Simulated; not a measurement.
# How fast states decay through K3ClO

How good a tunnel barrier is K3ClO, and along which direction does it leak most?

Program: an electronic-structure code. Level of theory: PBE DFT, plane waves, PAW files, in the first sound run; inputs show where later runs differ. Results are calculated unless marked as measured.

Most raw output is cut from this account.

### Step 1. The structure

It takes space group Pm (No. 6, monoclinic). Conventional cell: a = 5.144 Å, b = 5.137 Å, c = 5.147 Å, α = 90.00°, β = 90.46°, γ = 90.00°. Nearest to K lie 2 O at 2.58 Å and 8 K at 3.46 to 3.85 Å and 4 Cl at 3.48 to 3.79 Å. Nearest to K lie 2 O at 2.57 Å and 4 Cl at 3.52 to 3.79 Å and 8 K at 3.53 to 3.76 Å. Nearest to K lie 2 O at 2.57 to 2.59 Å and 7 K at 3.46 to 3.69 Å and 4 Cl at 3.54 to 3.74 Å. Cl has 12 K at 3.48 to 3.79 Å nearest. O has 6 K at 2.57 to 2.59 Å nearest. Farther neighbours and most contacts between anions are not listed.

### Step 2. Band edges

The energy window and the wavevectors of the next steps follow from the band edges, so these are searched first, off the mesh as well.

Contents of input.yaml:

```yaml
crystal:
  lattice:
    - [5.1439471788, 0.0, 0.0]
    - [0.0, 5.13676547, 0.0]
    - [-0.040956801, 0.0, 5.1465250408]
  atoms:
    - { symbol: K, position: [0.04090824, 0.0, 0.50022143] }
    - { symbol: K, position: [0.00297589, 0.5, 0.96900341] }
    - { symbol: K, position: [0.51601, 0.0, 0.02905632] }
    - { symbol: Cl, position: [0.49837712, 0.5, 0.5016102] }
    - { symbol: O, position: [0.01403075, 0.0, 0.00010864] }
kpoints:
  mp_grid: { grid: [5, 5, 5] }
  band_path: { path: [VBM, CBM], npoints: 30 }
scf:
  occupations: { method: fixed }
hamiltonian:
  xc: pbe
output:
  eigenvalues: true
```

On the command line:

```
dft run input.yaml --threads 2 --pin off --max-ram 4096MiB --backend cpu --events-out ev --progress --plain --runs-dir out
```

Wall time 88 s (2 threads of AMD EPYC 7R43, shared host); peak memory 0.44 GiB; 2.1 min of CPU time.

Numbers from this step:

- free energy: -6264.6958 eV
- Fermi energy: 4.545 eV
- gap on the k-mesh: 1.055 eV
- gap on path: 1.054 eV, by band count; negative where bands overlap
- direct gap on path: 1.055 eV
- edge places on path: 0.001906, 0.05719 1/A along the path

The electronic bands at the labelled points (eV, zero at the Fermi level (highest filled level under fixed occupations); v1 is the highest filled band, c1 the lowest empty one):

| point | v4 | v3 | v2 | v1 | c1 | c2 | c3 | c4 |
| --- | --- | --- | --- | --- | --- | --- | --- | --- |
| VBM | -3.80 | -0.03 | -0.02 | 0.00 | 1.08 | 3.06 | 3.08 | 4.51 |
| halfway | -3.80 | -0.02 | -0.01 | 0.00 | 1.06 | 3.05 | 3.07 | 4.51 |
| CBM | -3.80 | -0.02 | 0.00 | 0.00 | 1.05 | 3.05 | 3.06 | 4.51 |

The searched edges give 1.05 eV, as on the mesh.

### Step 3. Complex bands

This step: PBE DFT, plane waves, PAW files; complex bands by layer matching along the plane's normal.

The same crystal is laid in a cell whose first two vectors span the (010) plane (indices of the standard conventional cell, whose axes can be ordered otherwise than in the bulk input). At fixed energy and wavevector in the plane the solver finds all kz, real and complex. A few wavevectors are listed, (0, 0), (-0.0156, 0.0312) and (0.5, 0) in units of the plane's reciprocal vectors; the slowest state needn't be among them.

Contents of input.yaml:

```yaml
crystal:
  lattice:
    - [5.1466880083, 0.0, 0.0]
    - [-0.0409349898, 5.1437842981, 0.0]
    - [0.0, 0.0, 5.13676547]
  atoms:
    - { symbol: K, position: [0.49977857, 0.95909176, 0.0] }
    - { symbol: K, position: [0.03099659, 0.99702411, 0.5] }
    - { symbol: K, position: [0.97094368, 0.48399, 0.0] }
    - { symbol: Cl, position: [0.4983898, 0.50162288, 0.5] }
    - { symbol: O, position: [0.99989136, 0.98596925, 0.0] }
kpoints:
  mp_grid: { grid: [5, 5, 5] }
scf:
  occupations: { method: fixed }
hamiltonian:
  xc: pbe
output:
  eigenvalues: true
  transmission:
    leads: [[0, 0]]
    kpoints: [[0.0, 0.0], [-0.0156, 0.0312], [0.5, 0.0]]
    e_range: [-1.0, 2.05]
    de: 0.05
```

The job ended after 98 s (2 threads; peak memory 0.8 GiB; 2.4 min of CPU time).

Numbers from this step:

* level to which the leads are filled: 0.5275 eV from the Fermi level
* decay constant at the filling level, zone centre: 0.1873 Å⁻¹
* decay constant at the filling level, slowest listed point: 0.1873 Å⁻¹

K parallel (0, 0); values up to 1.5 1/Å, a degenerate pair printed once or twice; energies at which all values exceed this have no row. The Im kz of the slowest decaying states by energy, zero at the highest filled level on the SCF mesh:

| energy (eV) | decay 1 (Å⁻¹) | decay 2 (Å⁻¹) | decay 3 (Å⁻¹) | decay 4 (Å⁻¹) |
| --- | --- | --- | --- | --- |
| -1.00 | 0.190 | 0.455 | 0.786 | 0.793 |
| -0.85 | 0.0732 | 0.448 | 0.735 | 0.743 |
| -0.70 | 0.440 | 0.677 | 0.685 | 0.795 |
| -0.55 | 0.432 | 0.606 | 0.617 | 0.779 |
| -0.40 | 0.422 | 0.516 | 0.529 | 0.763 |
| -0.25 | 0.378 | 0.398 | 0.412 | 0.747 |
| -0.10 | 0.400 | 0.730 | 0.763 | 0.918 |
| 0.00 | 0.0208 | 0.0684 | 0.115 | 0.390 |
| 0.05 | 0.0891 | 0.245 | 0.257 | 0.383 |
| 0.20 | 0.154 | 0.395 | 0.406 | 0.694 |
| 0.35 | 0.181 | 0.393 | 0.460 | 0.484 |
| 0.50 | 0.189 | 0.387 | 0.506 | 0.536 |
| 0.70 | 0.172 | 0.389 | 0.541 | 0.599 |
| 0.85 | 0.140 | 0.395 | 0.558 | 0.599 |
| 1.00 | 0.0757 | 0.402 | 0.569 | 0.595 |
| 1.15 | 0.408 | 0.578 | 0.589 | 0.601 |
| 1.30 | 0.412 | 0.581 | 0.582 | 0.960 |
| 1.45 | 0.415 | 0.570 | 0.574 | 0.959 |
| 1.60 | 0.415 | 0.551 | 0.565 | 0.566 |
| 1.75 | 0.411 | 0.521 | 0.558 | 0.565 |
| 1.90 | 0.403 | 0.491 | 0.551 | 0.560 |
| 2.05 | 0.390 | 0.460 | 0.545 | 0.553 |

K parallel (0, 0). Re kz of states that move upwards against energy, zero at the highest filled level on the SCF mesh:

| energy (eV) | channel 1 (Å⁻¹) | channel 2 (Å⁻¹) | channel 3 (Å⁻¹) |
| --- | --- | --- | --- |
| -1.00 | - | - | - |
| -0.90 | - | - | - |
| -0.80 | -0.537 | - | - |
| -0.70 | -0.442 | - | - |
| -0.60 | -0.380 | - | - |
| -0.45 | -0.302 | - | - |
| -0.35 | -0.253 | - | - |
| -0.25 | -0.203 | - | - |
| -0.15 | -0.147 | - | - |
| -0.05 | -0.275 | -0.243 | -0.0723 |
| 0.00 | - | - | - |
| 0.05 | - | - | - |
| 0.15 | - | - | - |
| 0.25 | - | - | - |
| 0.35 | - | - | - |
| 0.45 | - | - | - |
| 0.60 | - | - | - |
| 0.70 | - | - | - |
| 0.80 | - | - | - |
| 0.90 | - | - | - |
| 1.00 | - | - | - |
| 1.10 | 0.0704 | - | - |
| 1.20 | 0.129 | - | - |
| 1.30 | 0.171 | - | - |
| 1.40 | 0.207 | - | - |
| 1.50 | 0.239 | - | - |
| 1.65 | 0.283 | - | - |
| 1.75 | 0.311 | - | - |
| 1.85 | 0.338 | - | - |
| 1.95 | 0.364 | - | - |
| 2.05 | 0.390 | - | - |

K parallel (-0.0156, 0.0312); values up to 1.5 1/Å, a degenerate pair printed once or twice; energies at which all values exceed this have no row. Table of Im kz of the slowest decaying states by energy, zero at the highest filled level on the SCF mesh:

```csv
energy (eV),decay 1 (Å⁻¹),decay 2 (Å⁻¹),decay 3 (Å⁻¹),decay 4 (Å⁻¹)
-1.000,0.190,0.456,0.781,0.794
-0.800,0.447,0.711,0.726,0.807
-0.600,0.435,0.625,0.643,0.785
-0.400,0.423,0.507,0.531,0.764
-0.200,0.281,0.335,0.408,0.742
0.000,0.0169,0.192,0.386,0.719
0.200,0.156,0.400,0.402,0.695
0.400,0.189,0.393,0.480,0.504
0.600,0.188,0.389,0.527,0.570
0.800,0.158,0.394,0.554,0.600
1.000,0.0867,0.402,0.570,0.596
1.200,0.410,0.584,0.588,0.592
1.400,0.415,0.576,0.578,0.959
1.600,0.415,0.559,0.567,0.957
1.800,0.410,0.515,0.557,0.564
2.000,0.396,0.473,0.548,0.556
```

K parallel (-0.0156, 0.0312). Re kz of states that move upwards against energy, zero at the highest filled level on the SCF mesh:

```csv
energy (eV),channel 1 (Å⁻¹),channel 2 (Å⁻¹),channel 3 (Å⁻¹)
-1.00,-,-,-
-0.90,-,-,-
-0.85,-,-,-
-0.75,-0.481,-,-
-0.65,-0.409,-,-
-0.60,-0.380,-,-
-0.50,-0.326,-,-
-0.40,-0.277,-,-
-0.35,-0.252,-,-
-0.25,-0.202,-,-
-0.20,-0.175,-,-
-0.10,-0.507,-0.362,-0.114
0.00,-,-,-
0.05,-,-,-
0.15,-,-,-
0.25,-,-,-
0.30,-,-,-
0.40,-,-,-
0.50,-,-,-
0.55,-,-,-
0.65,-,-,-
0.75,-,-,-
0.80,-,-,-
0.90,-,-,-
1.00,-,-,-
1.05,-,-,-
1.15,0.0942,-,-
1.25,0.145,-,-
1.30,0.166,-,-
1.40,0.202,-,-
1.45,0.219,-,-
1.55,0.251,-,-
1.65,0.280,-,-
1.70,0.294,-,-
1.80,0.322,-,-
1.90,0.348,-,-
1.95,0.361,-,-
2.05,0.387,-,-
```

K parallel (0.5, 0); values up to 1.5 1/Å, a degenerate pair printed once or twice; energies at which all values exceed this have no row. The Im kz of the slowest decaying states by energy, zero at the highest filled level on the SCF mesh:

```csv
energy (eV),decay 1 (Å⁻¹),decay 2 (Å⁻¹),decay 3 (Å⁻¹),decay 4 (Å⁻¹)
-1.000,0.172,0.431,0.507,0.762
-0.800,0.377,0.694,0.811,0.928
-0.600,0.514,0.605,0.812,0.920
-0.400,0.471,0.560,0.812,0.912
-0.200,0.585,0.810,0.903,1.03
0.000,0.140,0.345,0.599,0.808
0.200,0.222,0.494,0.607,0.805
0.400,0.273,0.565,0.611,0.801
0.600,0.309,0.564,0.606,0.660
0.800,0.337,0.527,0.636,0.691
1.000,0.359,0.498,0.656,0.710
1.200,0.376,0.469,0.669,0.730
1.400,0.389,0.440,0.678,0.716
1.600,0.395,0.413,0.684,0.737
1.800,0.368,0.410,0.657,0.687
2.000,0.328,0.413,0.628,0.692
```

At the listed wavevectors the last open channel is at -0.05 eV and the next at +1.10 eV on the grid. At +0.55 eV, the grid energy nearest the filling level (the middle of the gap on the SCF mesh), the slowest state at the listed wavevectors decays with κ = 0.187 Å⁻¹, its amplitude falling by e over 5.3 Å. Through 1 nm of this crystal that state's transmission falls by exp(−2 × 0.187 Å⁻¹ × 10 Å) = 0.024.

### Step 4. Decay over the two-dimensional zone

The listed points could miss the slowest state, so one energy near mid-gap is solved on a mesh of 8×8.

Edit input.yaml of step 3 so:

```diff
@@ -19,6 +19,2 @@
   eigenvalues: true
-  transmission:
-    leads: [[0, 0]]
-    kpoints: [[0.0, 0.0], [-0.0156, 0.0312], [0.5, 0.0]]
-    e_range: [-1.0, 2.05]
-    de: 0.05
+  transmission: { leads: [[0, 0]], kmesh: [8, 8], e_range: [0.53, 0.54], de: 0.05 }
```

Elapsed: 1.8 min, on 2 threads; peak memory 0.79 GiB; 2.8 min of CPU time.

Numbers from this step:

| Quantity | Value |
| --- | --- |
| least decay constant on the mesh | 0.1881 Å⁻¹ |

Slowest decay constant (1/Å; 0 where a channel is open) over k1 and k2. At 0.5300 eV from the Fermi level.

Values, 8 rows by 8 columns:
```
0.299 0.298 0.296 0.294 0.293 0.294 0.296 0.298
0.298 0.295 0.287 0.275 0.269 0.274 0.286 0.295
0.298 0.292 0.274 0.244 0.222 0.243 0.273 0.292
0.297 0.290 0.267 0.222 0.188 0.222 0.267 0.290
0.298 0.292 0.273 0.243 0.222 0.244 0.274 0.292
0.298 0.295 0.286 0.274 0.269 0.275 0.287 0.295
0.299 0.298 0.296 0.294 0.293 0.294 0.296 0.298
0.299 0.299 0.300 0.300 0.301 0.300 0.300 0.299
```
Columns: k1 (b1) from -0.5 to 0.375; rows upwards: k2 (b2) from -0.5 to 0.375.

The least value on the mesh is 0.188 Å⁻¹ at +0.53 eV. At that energy the listed points give about 0.188 Å⁻¹ by interpolation, so the mesh holds no clearly slower state.

### Step 5. Band edges at another level, cutoff 500 eV

This step: r2SCAN DFT, plane waves, PAW files.

The edges again with r2SCAN, at the same atoms. Against that run the cutoff is 500 eV against 420.

Contents of input.yaml:

```yaml
crystal:
  lattice:
    - [5.1439471788, 0.0, 0.0]
    - [0.0, 5.13676547, 0.0]
    - [-0.040956801, 0.0, 5.1465250408]
  atoms:
    - { symbol: K, position: [0.04090824, 0.0, 0.50022143] }
    - { symbol: K, position: [0.00297589, 0.5, 0.96900341] }
    - { symbol: K, position: [0.51601, 0.0, 0.02905632] }
    - { symbol: Cl, position: [0.49837712, 0.5, 0.5016102] }
    - { symbol: O, position: [0.01403075, 0.0, 0.00010864] }
kpoints:
  mp_grid: { grid: [5, 5, 5] }
  band_path: { path: [VBM, CBM], npoints: 30 }
scf:
  occupations: { method: fixed }
hamiltonian:
  xc: r2scan
output:
  eigenvalues: true
```

Run time: 2 min. Hardware: 2 threads; peak memory 0.65 GiB; 3.4 min of CPU time.

Numbers from this step:

| Property | Result |
| --- | --- |
| free energy | -6284.7425 eV |
| Fermi energy | 4.364 eV |
| gap on the k-mesh | 1.447 eV |
| gap on path | 1.446 eV, by band count; negative where bands overlap |
| direct gap on path | 1.447 eV |
| edge places on path | 0, 0.05574 1/A along the path |

The electronic bands at the labelled points (eV, zero at the Fermi level (highest filled level under fixed occupations); v1 is the highest filled band, c1 the lowest empty one):

```
  point     v4     v3     v2    v1    c1    c2    c3    c4
    VBM  -4.08  -0.03  -0.01  0.00  1.47  3.36  3.37  4.95
halfway  -4.08  -0.02   0.00  0.00  1.45  3.35  3.36  4.95
    CBM  -4.08  -0.02   0.00  0.00  1.45  3.34  3.36  4.95
```

The searched edges give 1.45 eV, as on the mesh.

### Step 6. Complex bands at another level, cutoff 500 eV

This step: r2SCAN DFT, plane waves, PAW files; complex bands by layer matching along the plane's normal.

The complex bands at that level, over its own gap, at (0, 0) and (-0.0208, 0.026).

Contents of input.yaml:

```yaml
crystal:
  lattice:
    - [5.1466880083, 0.0, 0.0]
    - [-0.0409349898, 5.1437842981, 0.0]
    - [0.0, 0.0, 5.13676547]
  atoms:
    - { symbol: K, position: [0.49977857, 0.95909176, 0.0] }
    - { symbol: K, position: [0.03099659, 0.99702411, 0.5] }
    - { symbol: K, position: [0.97094368, 0.48399, 0.0] }
    - { symbol: Cl, position: [0.4983898, 0.50162288, 0.5] }
    - { symbol: O, position: [0.99989136, 0.98596925, 0.0] }
kpoints:
  mp_grid: { grid: [5, 5, 5] }
scf:
  occupations: { method: fixed }
hamiltonian:
  xc: r2scan
output:
  eigenvalues: true
  transmission:
    leads: [[0, 0]]
    kpoints: [[0.0, 0.0], [-0.0208, 0.026]]
    e_range: [-1.0, 2.45]
    de: 0.06
```

Elapsed: 75 s, on 2 threads; peak memory 1.1 GiB; 2.3 min of CPU time.

Numbers from this step:

```yaml
level_to_which_the_leads_are_filled: 0.7234 eV from the Fermi level
decay_constant_at_the_filling_level_zone_centre: 0.2288 Å⁻¹
decay_constant_at_the_filling_level_slowest_listed_point: 0.2288 Å⁻¹
```

K parallel (0, 0); values up to 1.5 1/Å, a degenerate pair printed once or twice; energies at which all values exceed this have no row. Table of Im kz of the slowest decaying states by energy, zero at the highest filled level on the SCF mesh:

| energy (eV) | decay 1 (Å⁻¹) | decay 2 (Å⁻¹) | decay 3 (Å⁻¹) | decay 4 (Å⁻¹) |
| --- | --- | --- | --- | --- |
| -1.000 | 0.196 | 0.482 | 0.780 | 0.788 |
| -0.820 | 0.0459 | 0.475 | 0.720 | 0.729 |
| -0.580 | 0.465 | 0.620 | 0.631 | 0.802 |
| -0.400 | 0.455 | 0.516 | 0.530 | 0.784 |
| -0.220 | 0.341 | 0.365 | 0.444 | 0.765 |
| 0.020 | 0.0657 | 0.165 | 0.185 | 0.427 |
| 0.200 | 0.166 | 0.409 | 0.415 | 0.719 |
| 0.380 | 0.208 | 0.426 | 0.476 | 0.501 |
| 0.620 | 0.230 | 0.413 | 0.539 | 0.575 |
| 0.800 | 0.226 | 0.413 | 0.564 | 0.619 |
| 0.980 | 0.206 | 0.417 | 0.581 | 0.617 |
| 1.220 | 0.154 | 0.424 | 0.596 | 0.610 |
| 1.400 | 0.0723 | 0.428 | 0.600 | 0.602 |
| 1.580 | 0.431 | 0.588 | 0.592 | 0.972 |
| 1.820 | 0.429 | 0.554 | 0.579 | 0.585 |
| 2.000 | 0.422 | 0.522 | 0.570 | 0.581 |
| 2.180 | 0.409 | 0.488 | 0.562 | 0.574 |
| 2.420 | 0.381 | 0.438 | 0.553 | 0.562 |

K parallel (0, 0). The Re kz of states that move upwards by energy, zero at the highest filled level on the SCF mesh:

| energy (eV) | channel 1 (Å⁻¹) | channel 2 (Å⁻¹) | channel 3 (Å⁻¹) |
| --- | --- | --- | --- |
| -1.00 | - | - | - |
| -0.82 | - | - | - |
| -0.70 | -0.454 | - | - |
| -0.52 | -0.345 | - | - |
| -0.34 | -0.255 | - | - |
| -0.16 | -0.159 | - | - |
| -0.04 | -0.246 | -0.212 | -0.0634 |
| 0.02 | - | - | - |
| 0.14 | - | - | - |
| 0.32 | - | - | - |
| 0.44 | - | - | - |
| 0.62 | - | - | - |
| 0.80 | - | - | - |
| 0.98 | - | - | - |
| 1.10 | - | - | - |
| 1.28 | - | - | - |
| 1.46 | 0.0394 | - | - |
| 1.58 | 0.127 | - | - |
| 1.76 | 0.199 | - | - |
| 1.94 | 0.257 | - | - |
| 2.12 | 0.308 | - | - |
| 2.24 | 0.340 | - | - |
| 2.42 | 0.387 | - | - |

K parallel (-0.0208, 0.026); values up to 1.5 1/Å, a degenerate pair printed once or twice; energies at which all values exceed this have no row. Table of Im kz of the slowest decaying states by energy, zero at the highest filled level on the SCF mesh:

```
energy (eV)  decay 1 (Å⁻¹)  decay 2 (Å⁻¹)  decay 3 (Å⁻¹)  decay 4 (Å⁻¹)
     -1.000          0.196          0.483          0.776          0.789
     -0.820         0.0447          0.476          0.716          0.729
     -0.580          0.465          0.615          0.632          0.803
     -0.400          0.456          0.509          0.532          0.784
     -0.220          0.324          0.368          0.444          0.766
      0.020         0.0735          0.138          0.234          0.425
      0.200          0.167          0.402          0.423          0.719
      0.380          0.210          0.430          0.478          0.500
      0.620          0.232          0.415          0.540          0.576
      0.800          0.229          0.414          0.565          0.620
      0.980          0.210          0.417          0.582          0.618
      1.220          0.159          0.424          0.596          0.611
      1.400         0.0829          0.429          0.601          0.603
      1.580          0.431          0.589          0.593          0.972
      1.820          0.429          0.557          0.580          0.584
      2.000          0.422          0.525          0.571          0.581
      2.180          0.410          0.491          0.563          0.574
      2.420          0.382          0.441          0.554          0.563
```

K parallel (-0.0208, 0.026). Re kz of states that move upwards against energy, zero at the highest filled level on the SCF mesh:

```csv
energy (eV),channel 1 (Å⁻¹),channel 2 (Å⁻¹),channel 3 (Å⁻¹)
-1.00,-,-,-
-0.88,-,-,-
-0.82,-,-,-
-0.70,-0.453,-,-
-0.64,-0.413,-,-
-0.52,-0.345,-,-
-0.46,-0.314,-,-
-0.34,-0.255,-,-
-0.28,-0.224,-,-
-0.16,-0.158,-,-
-0.10,-0.525,-0.377,-0.119
0.02,-,-,-
0.08,-,-,-
0.20,-,-,-
0.32,-,-,-
0.38,-,-,-
0.50,-,-,-
0.56,-,-,-
0.68,-,-,-
0.74,-,-,-
0.86,-,-,-
0.92,-,-,-
1.04,-,-,-
1.10,-,-,-
1.22,-,-,-
1.34,-,-,-
1.40,-,-,-
1.52,0.0835,-,-
1.58,0.120,-,-
1.70,0.173,-,-
1.76,0.195,-,-
1.88,0.235,-,-
1.94,0.254,-,-
2.06,0.288,-,-
2.12,0.305,-,-
2.24,0.337,-,-
2.30,0.353,-,-
2.42,0.384,-,-
```

At the listed wavevectors the last open channel is at -0.04 eV and the next at +1.46 eV on the grid. At +0.74 eV, the grid energy nearest the filling level (the middle of the gap on the SCF mesh), the slowest state at the listed wavevectors decays with κ = 0.229 Å⁻¹, its amplitude falling by e over 4.4 Å; the first such run, plane (010), gave 0.187 Å⁻¹ over as many of its listed wavevectors.

(Part 1 of 2 ends here.)

[Logs are printed without paths, hosts, clocks, repeated set-up lines and the standing remarks that a program may print on its own settings, such as how far it seeks lower states.]

[Hosts, paths, dates, database ids (printed as entryN), source tags and the programs' standing remarks are cut or masked in the printed files.]
